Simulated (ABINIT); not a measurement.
# BaTiO3 (Pm-3m): G0W0 with ABINIT, start to end

Wanted: ground state, empty states, screening and self-energy for BaTiO3 (Pm-3m).

Program: ABINIT 10.8.3. Level of theory: PBE and many-body steps on it, plane waves. Results are calculated unless marked as measured.

**Experimental background.**

- Gap 3.2 eV: optical gap from first-derivative diffuse reflectance spectrum; UV-vis diffuse reflectance; powder (“Influence of Rapid Heat Treatment on the Photocatalytic Activity and Stability of Barium Titanates Against a Broad Range of Pollutants”, 2024, pmc:11596716).

- Gap 3.28 eV: optical gap from first-derivative diffuse reflectance spectrum; UV-vis diffuse reflectance; powder (commercial cubic reference powder, crystallite size 31.8 nm) (“Influence of Rapid Heat Treatment on the Photocatalytic Activity and Stability of Barium Titanates Against a Broad Range of Pollutants”, 2024, pmc:11596716).

Report form: the programs' logs are mostly left out.

**1. Starting point**

The structure is cubic, space group Pm-3m (No. 221). Conventional cell: a = 4.006 Å, b = 4.006 Å, c = 4.006 Å, α = 90.00°, β = 90.00°, γ = 90.00°. Ba has 12 O at 2.83 Å nearest. Ti has 6 O at 2.00 Å nearest. Nearest to O lie 2 Ti at 2.00 Å and 4 Ba at 2.83 Å. Farther neighbours and most contacts between anions are not listed.

The cell and positions come from the Crystallography Open Database and are kept as given unless a step says otherwise.

**2. Ground state**

This step: ABINIT 10.8.3; DFT, PBE with spin-orbit coupling, plane waves, norm-conserving pseudopotentials.

The ground-state density comes first.

run.abi

```
acell 3*1.0 Angstrom
rprim 
  4.006000000000 0.000000000000 0.000000000000
  0.000000000000 4.006000000000 0.000000000000
  0.000000000000 0.000000000000 4.006000000000
ntypat 3
znucl 56 22 8
natom 5
typat 1 2 3 3 3
xred 
  0.500000000000 0.500000000000 0.500000000000
  0.000000000000 0.000000000000 0.000000000000
  0.500000000000 0.000000000000 0.000000000000
  0.000000000000 0.500000000000 0.000000000000
  0.000000000000 0.000000000000 0.500000000000
pp_dirpath "pseudos"
pseudos "Ba.upf, Ti.upf, O.upf"
ecut 38
nspinor 2
ngkpt 4 4 4
nshiftk 1
shiftk 0 0 0
kptopt 1
chksymbreak 0
nband 52
occopt 1
tolvrs 1e-10
nstep 60
prtwf 0
optforces 0
optstress 0
indata_prefix "in"
outdata_prefix "out"
tmpdata_prefix "tmp"
```

On the command line:

```
$ OMP_NUM_THREADS=1 mpirun -n 8 abinit run.abi > log
```

Run time: 100 s. Hardware: 8 MPI ranks of INTEL XEON PLATINUM 8581C at 2.10GHz (Emerald Rapids), shared host; peak memory 0.82 GiB.

This step gave:

```yaml
total_energy: -3738.6016 eV
gap: 1.762 eV
k_of_the_valence_top: 0.5, 0.5, 0.5
k_of_the_conduction_bottom: 0, 0, 0
least_direct_gap: 1.859 eV
```

The gap is indirect, with the least direct gap 0.10 eV higher.

**3. Bands along the symmetry lines**

Levels along a band path, at the cheap level, show where the edges lie and whether the meshes to come will hold them.

run.abi: that of step 2 with these lines changed.

```diff
@@ -19,14 +19,40 @@
 nspinor 2
-ngkpt 4 4 4
-nshiftk 1
-shiftk 0 0 0
-kptopt 1
-chksymbreak 0
-nband 52
-occopt 1
-tolvrs 1e-10
-nstep 60
+iscf -2
+irdden 1
+kptopt 0
+nkpt 26
+kpt 
+  0.00000000 0.00000000 0.00000000
+  0.00000000 0.12500000 0.00000000
+  0.00000000 0.25000000 0.00000000
+  0.00000000 0.37500000 0.00000000
+  0.00000000 0.50000000 0.00000000
+  0.12500000 0.50000000 0.00000000
+  0.25000000 0.50000000 0.00000000
+  0.37500000 0.50000000 0.00000000
+  0.50000000 0.50000000 0.00000000
+  0.37500000 0.37500000 0.00000000
+  0.25000000 0.25000000 0.00000000
+  0.12500000 0.12500000 0.00000000
+  0.00000000 0.00000000 0.00000000
+  0.12500000 0.12500000 0.12500000
+  0.25000000 0.25000000 0.25000000
+  0.37500000 0.37500000 0.37500000
+  0.50000000 0.50000000 0.50000000
+  0.37500000 0.50000000 0.37500000
+  0.25000000 0.50000000 0.25000000
+  0.12500000 0.50000000 0.12500000
+  0.00000000 0.50000000 0.00000000
+  0.50000000 0.50000000 0.50000000
+  0.50000000 0.50000000 0.37500000
+  0.50000000 0.50000000 0.25000000
+  0.50000000 0.50000000 0.12500000
+  0.50000000 0.50000000 0.00000000
+istwfk *1
+nband 60
+nbdbuf 10
+tolwfr 1e-07
+nstep 50
 prtwf 0
-optforces 0
-optstress 0
+prtvol 0
 indata_prefix "in"
```

Wall time 93 s (8 MPI ranks); peak memory 0.87 GiB.

This step gave:

| Quantity | Value |
| --- | --- |
| gap | 1.762 eV |
| k of the valence top | 0.5, 0.5, 0.5 |
| k of the conduction bottom | 0, 0, 0 |
| least direct gap | 1.859 eV |

The gap is 1.762 eV, as in the run before at this level.

Electronic bands along the path, in eV, zero at the top of the highest filled band:

```csv
point,band 37,band 38,band 39,band 40,band 41,band 42,band 43,band 44
Γ,-0.10,-0.10,-0.10,-0.10,1.76,1.76,1.76,1.76
halfway,-0.50,-0.50,-0.44,-0.44,1.84,1.84,2.71,2.71
X,-0.73,-0.73,-0.69,-0.69,1.92,1.92,3.49,3.49
halfway,-1.10,-1.10,-0.49,-0.49,2.78,2.78,3.50,3.50
M,-0.79,-0.79,-0.08,-0.08,3.50,3.50,3.52,3.52
halfway,-0.94,-0.94,-0.48,-0.48,2.69,2.69,2.82,2.82
Γ,-0.10,-0.10,-0.10,-0.10,1.76,1.76,1.76,1.76
halfway,-0.67,-0.67,-0.58,-0.58,3.17,3.17,3.18,3.18
R,0.00,0.00,0.00,0.00,4.17,4.17,4.17,4.17
halfway,-0.60,-0.60,-0.49,-0.49,3.28,3.28,3.71,3.71
X,-0.73,-0.73,-0.69,-0.69,1.92,1.92,3.49,3.49
jump to R,0.00,0.00,0.00,0.00,4.17,4.17,4.17,4.17
halfway,-0.51,-0.51,-0.04,-0.04,3.81,3.81,3.82,3.82
M,-0.79,-0.79,-0.08,-0.08,3.50,3.50,3.52,3.52
```

**4. Empty states on the mesh, 4×4×4 mesh, 186 bands**

The sums over transitions need many empty states on a uniform mesh; this step solves for them.

run.abi

```
acell 3*1.0 Angstrom
rprim 
  4.006000000000 0.000000000000 0.000000000000
  0.000000000000 4.006000000000 0.000000000000
  0.000000000000 0.000000000000 4.006000000000
ntypat 3
znucl 56 22 8
natom 5
typat 1 2 3 3 3
xred 
  0.500000000000 0.500000000000 0.500000000000
  0.000000000000 0.000000000000 0.000000000000
  0.500000000000 0.000000000000 0.000000000000
  0.000000000000 0.500000000000 0.000000000000
  0.000000000000 0.000000000000 0.500000000000
pp_dirpath "pseudos"
pseudos "Ba.upf, Ti.upf, O.upf"
ecut 38
nspinor 2
ngkpt 4 4 4
nshiftk 1
shiftk 0 0 0
kptopt 1
chksymbreak 0
iscf -2
irdden 1
istwfk *1
nband 186
nbdbuf 16
tolwfr 1e-09
nstep 60
prtvol 0
indata_prefix "in"
outdata_prefix "out"
tmpdata_prefix "tmp"
```

Wall time 3.7 min (8 MPI ranks); peak memory 1 GiB.

This step gave:

```
gap                                                           : 1.762 eV
k of the valence top                                          : 0.5, 0.5, 0.5
k of the conduction bottom                                    : 0, 0, 0
least direct gap                                              : 1.859 eV
k points computed                                             : 10
lowest point of the top converged band, above the valence top : 48.59 eV
```

On this mesh the gap is 1.762 eV.

**5. Screening, 4×4×4 mesh, 170 bands, screening to 108.8 eV**

The RPA dielectric matrix is built and inverted for each q.

This step: RPA screening on PBE with spin-orbit coupling, plane waves, norm-conserving pseudopotentials.

run.abi: that of step 4 with these lines changed.

```diff
@@ -24,10 +24,11 @@
 chksymbreak 0
-iscf -2
-irdden 1
 istwfk *1
-nband 186
-nbdbuf 16
-tolwfr 1e-09
-nstep 60
-prtvol 0
+occopt 1
+irdwfk 1
+optdriver 3
+nband 170
+ecuteps 4
+inclvkb 0
+awtr 1
+symchi 1
 indata_prefix "in"
```

The job ended after 2.8 min (8 MPI ranks; peak memory 4.1 GiB).

This step gave:

```
ε∞ with local fields, on this mesh, along the program's q direction : 7.930
the same without local fields                                       : 8.401
plasma frequency                                                    : 29.29 eV
plane waves in the screening matrix                                 : 171
```

Local fields lower ε∞ by 6 %. On a Γ-centred mesh this coarse the value itself is usually too large, while a short band sum pulls it down.

**6. Self-energy, 4×4×4 mesh, 170 bands, screening to 108.8 eV**

The self-energy is evaluated for the states that the input lists, and the levels follow from it, in one-shot runs by the linearised quasiparticle equation.

This step: G0W0 on PBE with spin-orbit coupling, plane waves, norm-conserving pseudopotentials.

run.abi: that of step 5 with these lines changed.

```diff
@@ -27,8 +27,21 @@
 irdwfk 1
-optdriver 3
+optdriver 4
 nband 170
+gwcalctyp 0
+ecutsigx 38
+symsigma 0
+nkptgw 4
+kptgw 
+  0.5000000000 0.5000000000 0.5000000000
+  0.0000000000 0.0000000000 0.0000000000
+  0.5000000000 0.0000000000 0.0000000000
+  0.5000000000 0.5000000000 0.0000000000
+bdgw 
+  37 44
+  37 44
+  37 44
+  37 44
 ecuteps 4
-inclvkb 0
-awtr 1
-symchi 1
+irdscr 1
+ppmodel 1
 indata_prefix "in"
```

The job ended after 3.1 min (8 MPI ranks; peak memory 3.5 GiB).

This step gave:

* G0W0 gap on the mesh: 3.176 eV
* starting gap on the mesh: 1.762 eV
* k of the valence top: 0.5, 0.5, 0.5
* k of the conduction bottom: 0, 0, 0
* Z at the valence top: 0.763
* Z at the conduction bottom: 0.779
* least direct G0W0 gap on the computed points: 3.280 eV

The gap on the mesh goes from 1.76 eV to 3.18 eV, a correction of +1.41 eV.

Limits: finite bands, cutoff and mesh; screening head approximate; coarse k mesh. v1 is the top filled band, c1 the lowest empty one. Levels before and after the correction, in eV, zero at the valence-band top of each column:

```csv
,conduction bottom,valence top
Kohn-Sham,1.76,0.00
G0W0,3.18,0.00
```

|  | level | energy (eV) |
| --- | --- | --- |
| Kohn-Sham | (0.5 0.5 0.5) v3-v1 | 0.000 |
| Kohn-Sham | (0.5 0.5 0.5) c1-c3 | 4.172 |
| Kohn-Sham | Γ v3-v1 | -0.097 |
| Kohn-Sham | Γ c1-c3 | 1.762 |
| G0W0 | (0.5 0.5 0.5) v3-v1 | 0.000 |
| G0W0 | (0.5 0.5 0.5) c1-c3 | 5.912 |
| G0W0 | Γ v3-v1 | -0.104 |
| G0W0 | Γ c1-c3 | 3.178 |

**7. Where the time went**

Times are wall times on 8 MPI ranks of INTEL XEON PLATINUM 8581C at 2.10GHz (Emerald Rapids), shared host, good to a factor of about two.

```
                          step     time  share  memory (GiB)
                  ground state    100 s   13 %          0.82
bands along the symmetry lines     93 s   12 %          0.87
      empty states on the mesh  3.7 min   29 %             1
                     screening  2.8 min   22 %           4.1
                   self-energy  3.1 min   24 %           3.5
```

**8. Outcome**

* PBE gap: 1.76 eV, indirect
* G0W0 gap on the mesh: 3.18 eV
* GW settings: 4×4×4 mesh, 170 bands, screening to 108.8 eV, Godby-Needs plasmon pole
* known limits: not at the basis limit; screening head approximate; coarse k mesh

G0W0 moves the gap on the mesh from 1.76 eV to 3.18 eV (+1.41 eV), with Z of 0.76 and 0.78 at the edges. Local fields lower the RPA ε∞ on this mesh from 8.40 to 7.93; a Γ-centred mesh this coarse tends to raise both, most where the direct gap is narrow, while a short band sum lowers them. Against experiment, by G0W0@PBE: the gap of 3.18 eV lies −0.02 eV from the measured 3.2 eV (optical, 2024); the gap of 3.18 eV lies −0.10 eV from the measured 3.28 eV (optical, 2024). An exciton line or allowed optical edge lies below the quasiparticle gap by the binding energy; a forbidden edge can push the onset above it. The calculation has static nuclei and no excitons; a measured gap holds zero-point and thermal motion, which mostly lowers it. Bands and cutoff are finite, so the gap is not at the basis limit. The miss can reach some tenths of an eV and take either sign; the mesh is an error of its own. The 4×4×4 mesh is coarse for this cell, which bears on the long-range parts of exchange and screening. This is the ideal cubic cell; many perovskites, halides above all, are cubic only on average, and local tilts or off-centring can widen the gap. The long-wavelength limit of the screening leaves out the non-local commutator, which shifts ε∞.

[Paths, hosts, dates, memory and timing lines, banners, echoed tables and standing remarks are left out of the program output.]

[Logs are printed without paths, hosts, clocks, repeated set-up lines and the standing remarks that a program may print on its own settings, such as how far it seeks lower states.]

[Runs of the session that timed out or met a known fault of the program may be left out.]

[Hosts, paths, dates, database ids (printed as entryN), source tags and the programs' standing remarks are cut or masked in the printed files.]

[G0W0 gaps are taken among the corrected bands and points alone; a level outside them can change the order at an edge.]

[Where the unnamed code stands beside ABINIT at settings called matched, ABINIT's density can come from a denser mesh and the files from another edition; pairs whose starting gaps differed by over 0.03 eV were left out, so agreement reads better than it is.]
